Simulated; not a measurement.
# Ge3N4 (I-43d): how G0W0 depends on its starting point, part 2 of 2

How much of the starting functional survives in the G0W0 gap of Ge3N4 (I-43d)?

G0W0 on several functionals, plane waves, PAW. Known limits of the many-body steps: not at the basis limit; no spin-orbit coupling.

So far. Step 2 (G0W0 on PBEsol): The gap on the mesh goes from 1.59 eV to 2.95 eV, a correction of +1.36 eV. Between the two edge states, bare exchange in place of the xc potential would open the gap by 8.74 eV, and correlation takes back 7.38 eV.

In doubt: masses and optical values from hybrid runs of this build are listed as unsure (step 4), which bears on the screening that GW takes from such a start.

**3. G0W0 on LDA**

One-shot GW remembers its start. Another functional's orbitals and levels show by how much.

This step: G0W0 on LDA, plane waves, PAW.

input.yaml

```yaml
crystal:
  lattice:
    - [-3.4326, 3.4326, 3.4326]
    - [3.4326, -3.4326, 3.4326]
    - [3.4326, 3.4326, -3.4326]
  atoms:
    - { symbol: Ge, position: [0.25, 0.125, 0.875] }
    - { symbol: Ge, position: [0.875, 0.25, 0.125] }
    - { symbol: Ge, position: [0.75, 0.375, 0.625] }
    - { symbol: Ge, position: [0.625, 0.75, 0.375] }
    - { symbol: Ge, position: [0.125, 0.875, 0.25] }
    - { symbol: Ge, position: [0.375, 0.625, 0.75] }
    - { symbol: "N", position: [0.5552, 0.5552, 0.5552] }
    - { symbol: "N", position: [0.4448, 0.5, 0.0] }
    - { symbol: "N", position: [0.5, 0.0, 0.9448] }
    - { symbol: "N", position: [0.0, 0.4448, 0.5] }
    - { symbol: "N", position: [0.9448, 0.5, 0.0] }
    - { symbol: "N", position: [0.0552, 0.0552, 0.0552] }
    - { symbol: "N", position: [0.0, 0.9448, 0.5] }
    - { symbol: "N", position: [0.5, 0.0, 0.4448] }
kpoints:
  mp_grid: { grid: [4, 4, 4] }
hamiltonian:
  xc: lda
scf:
  occupations: { method: fixed }
gw:
  n_empty_bands: 345
  ecut_chi: 96
  qp_bands: [v4, c4]
  qp_kpoints: band_edges
  screening: { model: contour_deformation }
```

Run with:

```
> dft run input.yaml --threads 3 --pin off --max-ram 92160MiB --backend cuda --events-out ev --progress --plain --runs-dir out --devices 1 --max-vram 13GiB
```

Numbers of over 12 decimals in the logs are rounded to 6 here.

Output:

```text
GPUs: using 1 of 1 available (devices: 1).
[...]
GPU FFT provider: cuFFT
GPU libraries: cuBLAS 13.8.2, cuFFT 12.4.0, cuSOLVER 12.3.4
Crystal: 14 atoms, lattice volume = 161.782 Å³
Basis set: ecut = 420 eV, 3103 PW (Γ)
Bands: 76, of which v1, the nominal top of the filled ones, is band 62 counted from 1 (61 counted from 0)
Symmetry: 24 space group operations
[...]
k-points: 8 of 64 (time reversal used)
[...]
GPU buffer pool allocated for 64000 grid points (all kernels)
[...]
SCF iter   1: F=—  HF=-28286.923408 eV  |F-HF|=—  |Δ(HF+E_count)|=         —  Δρ=1.16e-2  dr2=2.22e-1  ethr=1.77e-3  ⟨swp⟩=5.0  Hψ=2173  notcnv=0  defer=86
[...]
SCF iter   7: F=-28286.853558 eV  HF=-28286.853558 eV  |F-HF|=1.71e-10  |Δ(HF+E_count)|=   1.41e-7  Δρ=1.99e-6  dr2=5.49e-9  ethr=8.06e-11  ⟨swp⟩=9.1  Hψ=2127  notcnv=0
SCF 1 converged in 7 iterations: F = -28286.853558 eV  dr2 = 5.49e-9
[...]
NSCF: frozen V_eff on 8 k-points
[...]
G₀W₀ screening: q 1/8
[... further progress lines ...]
SCF converged after 7 iterations
Free energy (F): -28286.853558 eV
[...]
Internal energy: -28286.853558 eV  (E = F + TS)
E sigma→0 (E₀):  -28286.853558 eV
Fermi energy:    9.670628 eV
[...]
--- Band table (eV; the first three rows and the last of 8) ---
  k-point 0: bands = [... 58 lower, 9.5987, 9.5987, 9.5987, 9.6418, 11.2864, 12.5676, 12.5676, 12.5676, ... 10 higher]
  k-point 1: bands = [... 58 lower, 8.7956, 9.2647, 9.6204, 9.6396, 12.4127, 12.7810, 12.9198, 13.3050, ... 10 higher]
  k-point 2: bands = [... 58 lower, 8.6502, 8.6502, 9.6706, 9.6706, 13.3199, 13.3199, 13.9842, 13.9842, ... 10 higher]
  k-point 7: bands = [... 58 lower, 8.1610, 8.1610, 8.5160, 8.5160, 14.6535, 14.6535, 14.6535, 14.6535, ... 10 higher]
[...]
0    59      9.5987   -22.2036     3.5430   -18.4449  0.7620     9.3823     9.3829  root
     0    60      9.5987   -22.2036     3.5430   -18.4449  0.7620     9.3823     9.3829  root
     0    61      9.5987   -22.2036     3.5430   -18.4449  0.7620     9.3823     9.3829  root
     0    62      9.6418   -22.2472     3.8393   -18.1388  0.7590     9.3717     9.3727  root
     0    63     11.2864   -13.3784    -3.6937   -18.1813  0.8012    12.4096    12.3954  root
     0    64     12.5676   -11.1783    -4.0808   -16.3745  0.8067    13.6998    13.6831  root
     0    65     12.5676   -11.1783    -4.0808   -16.3745  0.8067    13.6998    13.6831  root
     0    66     12.5676   -11.1783    -4.0808   -16.3745  0.8067    13.6998    13.6831  root
[...]
6    63     13.8202   -10.5028    -4.4468   -16.0837  0.8005    14.9755    14.9543  root
     6    64     13.8202   -10.5028    -4.4468   -16.0837  0.8005    14.9755    14.9543  root
     6    65     14.2678   -10.0680    -4.4987   -15.6939  0.7997    15.4167    15.3951  root
     6    66     14.2678   -10.0680    -4.4987   -15.6939  0.7997    15.4167    15.3951  root
```

The job ended after 30 s (1 × NVIDIA H100 80GB HBM3 (shared by 6 runs) with 3 threads of AMD EPYC 7R13 (Zen 3), shared host; peak memory 1.6 GiB; 37 s of CPU time).

Numbers from this step:

| Quantity | Value |
| --- | --- |
| bands summed | 407 |
| RPA ε∞ on this mesh (eigenvalues) | 5.871, 5.871, 5.871 |
| plane waves in the screening matrix | 369 |
| q-points in the mesh | 64 |
| G0W0 gap on the mesh | 2.962 eV |
| k of the valence top | 0, 0, -0.5 |
| k of the conduction bottom | 0, 0, 0 |
| starting gap on the mesh | 1.616 eV |
| Z at the valence top | 0.7605 |
| Z at the conduction bottom | 0.8012 |
| least direct G0W0 gap on the computed points | 3.013 eV |

Against the run with 4×4×4 mesh, 345 empty bands, screening to 96 eV on PBEsol, the gap moves by +0.008 eV, while the start moved by +0.02 eV.

**4. G0W0 on HSE06**

This step: G0W0 on HSE06, plane waves, PAW.

input.yaml: that of step 3 with these lines changed.

```diff
@@ -23,3 +23,3 @@
 hamiltonian:
-  xc: lda
+  xc: hse06
 scf:
```

Output:

```text
GPUs: using 1 of 1 available (devices: 1).
[...]
davidson cushion auto → on  (no smearing: the cushion is to keep the highest requested band from converging to the state above it; pin scf.eigensolver.cushion to override)
[...]
GPU FFT provider: cuFFT
GPU libraries: cuBLAS 13.8.2, cuFFT 12.4.0, cuSOLVER 12.3.4
Crystal: 14 atoms, lattice volume = 161.782 Å³
Basis set: ecut = 420 eV, 3103 PW (Γ)
[...]
0    65     13.5301   -10.4965    -3.8660   -14.9627  0.8372    14.1325    14.1304  root
     0    66     13.5301   -10.4965    -3.8660   -14.9627  0.8372    14.1325    14.1304  root
[...]
6    63     14.8505    -9.4573    -4.1180   -14.0977  0.8344    15.3748    15.3730  root
     6    64     14.8505    -9.4573    -4.1180   -14.0977  0.8344    15.3748    15.3730  root
     6    65     15.3267    -9.7308    -4.1642   -14.4665  0.8301    15.9005    15.8981  root
     6    66     15.3267    -9.7308    -4.1642   -14.4665  0.8301    15.9005    15.8981  root
[key lines of the parts left out:]
Free energy (F): -28846.164331 eV
Fermi energy:    9.044840 eV
```

Wall time 79 s (1 × NVIDIA H100 80GB HBM3 (shared by 6 runs) with 3 threads); peak memory 2.4 GiB.

This step gave:

```yaml
bands_summed: 407
rpa_eps_infinity_on_this_mesh_eigenvalues: 4.451, 4.451, 4.451
plane_waves_in_the_screening_matrix: 369
g0w0_gap_on_the_mesh: 3.631 eV
k_of_the_valence_top: 0, 0, -0.5
k_of_the_conduction_bottom: 0, 0, 0
starting_gap_on_the_mesh: 3.107 eV
least_direct_g0w0_gap_on_the_computed_points: 3.665 eV
```

Against the run with 4×4×4 mesh, 345 empty bands, screening to 96 eV on LDA, the gap moves by +0.67 eV, while the start moved by +1.49 eV.

**5. Side by side**

All on the 4×4×4 mesh with 345 empty bands and screening to 96 eV. Times are wall times on 1 × NVIDIA H100 80GB HBM3 (shared by 6 runs) with 3 threads of AMD EPYC 7R13 (Zen 3), shared host, good to a factor of about two.

```
 start  starting gap (eV)  shift (eV)  G0W0 gap (eV)  RPA ε∞ (harmonic mean)  Z (valence, conduction)  time
PBEsol               1.59       +1.36           2.95                    5.88               0.76, 0.80  41 s
   LDA               1.62       +1.35           2.96                    5.87               0.76, 0.80  30 s
 HSE06               3.11       +0.52           3.63                    4.45               0.80, 0.83  79 s
```

The parts of the quasiparticle energy at the two band edges (eV; QP = start + Σx + Σc − Vxc):

```
   run               edge  start      Σx     Σc     Vxc     Z     QP
PBEsol        valence top   9.88  -22.26   3.74  -18.12  0.76   9.48
PBEsol  conduction bottom  11.47  -13.27  -3.64  -17.87  0.80  12.43
   LDA        valence top   9.67  -22.28   3.70  -18.35  0.76   9.43
   LDA  conduction bottom  11.29  -13.38  -3.69  -18.18  0.80  12.40
 HSE06        valence top   9.04  -22.39   3.46  -19.12  0.80   9.23
 HSE06  conduction bottom  12.15  -12.62  -3.60  -16.93  0.83  12.86
```

For a hybrid start, Vxc holds its share of exact exchange.

**6. Summary of results**

```yaml
g0w0_pbesol: 2.95 eV (start 1.59 eV)
g0w0_lda: 2.96 eV (start 1.62 eV)
g0w0_hse06: 3.63 eV (start 3.11 eV)
known_limits: not at the basis limit; no spin-orbit coupling
```

In words: The starting gaps span 1.51 eV and the G0W0 gaps 0.68 eV. Between PBEsol and HSE06, 0.68 eV of the 1.51 eV survives, 45 %. HSE06 screens less than PBEsol (ε∞ 4.45 against 5.88). Of the 0.68 eV by which its G0W0 gap is higher, the correlation part gives +0.32 eV, and exchange with the one-particle terms, which follow the orbitals, +0.36 eV. The smallest correction, +0.52 eV, is on HSE06, the start nearest to reproducing itself. Bands and cutoff are finite, so the gap is not at the basis limit. The miss can reach some tenths of an eV and take either sign; the mesh is an error of its own. The many-body steps are scalar-relativistic: spin-orbit coupling is not in them.

[Paths, hosts, dates, memory and timing lines, banners, echoed tables and standing remarks are left out of the program output.]

[Logs are printed without paths, hosts, clocks, repeated set-up lines and the standing remarks that a program may print on its own settings, such as how far it seeks lower states.]

[Runs of the session that timed out or met a known fault of the program may be left out.]

[Cells called generated may have been cut or substituted from an entry of the Crystallography Open Database or the Materials Project.]

[Hosts, paths, dates, database ids (printed as entryN), source tags and the programs' standing remarks are cut or masked in the printed files.]
